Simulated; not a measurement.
# Sc (P6_3/mmc, 2 atoms in the cell): stress along the axis against strain, fitted and tested on a withheld row

System: Sc (P6_3/mmc, 2 atoms in the cell), 2 Sc in the cell. From the study “Sc (P6_3/mmc, 2 atoms in the cell): modes against uniaxial strain along c”.

Method: DFT PBEsol, scalar-relativistic, plane waves, PAW; PAW set soft_1. Settings shared by all rows: cutoff 420 eV, 15×15×8 k-mesh. The PAW files were made for PBE; the program adapts parts of them to the functional of the run, but their partial waves stay those of PBE, an approximation that was not tested in this session. Only the zone centre was solved, so an instability at another wavevector cannot show here.

Stress is positive in compression; energies are extrapolated to zero smearing, and E0 is that at rest; the edges not held and the atoms are relaxed in each cell; all runs use 15×15×8 k points and Methfessel-Paxton smearing of 0.2 eV.

The table, with one value held back:

```tsv
strain (%)	stress along the axis (GPa)
-4	4.036
-3	2.988
-2	1.963
-1	0.962
0	?
1	-0.932
2	-1.811
3	-2.640
4	-3.416
```

Fit the rows given and predict the stress along the axis at strain = 0 %.

**Law.** Hooke's law makes the stress proportional to the strain at first, and higher-order elasticity bends the line, so a cubic is fitted; stress is positive in compression. In symbols, σ = c0 + c1 x + c2 x² + c3 x³, x in %, with stress along the axis in GPa.

**Fit.** Least squares on 8 rows gives c0 = -0.0034884, c1 = -0.94725, c2 = 0.019632 and c3 = 9.8990e-4.

```tsv
strain (%)	computed	fit	computed − fit
-4	4.036	4.0363	-0.0003
-3	2.988	2.9882	-0.0002
-2	1.963	1.9616	0.0014
-1	0.962	0.9624	-0.0004
1	-0.932	-0.9301	-0.0019
2	-1.811	-1.8115	0.0005
3	-2.640	-2.6418	0.0018
4	-3.416	-3.4150	-0.0010
```

The slope at zero strain gives a Young’s modulus of −100 c1 = 94.7 GPa along c.

**Prediction.** At strain = 0 % the law predicts -0.0035 GPa. The computed value is -0.006 GPa, 0.0025 below the prediction. The row lies between fitted rows, so this is an interpolation. The miss is 2.2 times the rms residual of the fit, 0.0011.

Wall times in the study that this comes from, which may hold more runs than are used here (PBEsol, Sc, 2 atoms, k-mesh 15×15×8, cutoff 420 eV), all on 4 threads of Intel Xeon at 2.50GHz (Skylake/Cascade Lake), shared host:

| run | runs | wall time |
| --- | --- | --- |
| cell relaxation | 10 | 13 to 31 s each |
| DFPT phonons | 9 | 33 to 44 s each |

[Logs are printed without paths, hosts, clocks, repeated set-up lines and the standing remarks that a program may print on its own settings, such as how far it seeks lower states.]

[Hosts, paths, dates, database ids (printed as entryN), source tags and the programs' standing remarks are cut or masked in the printed files.]
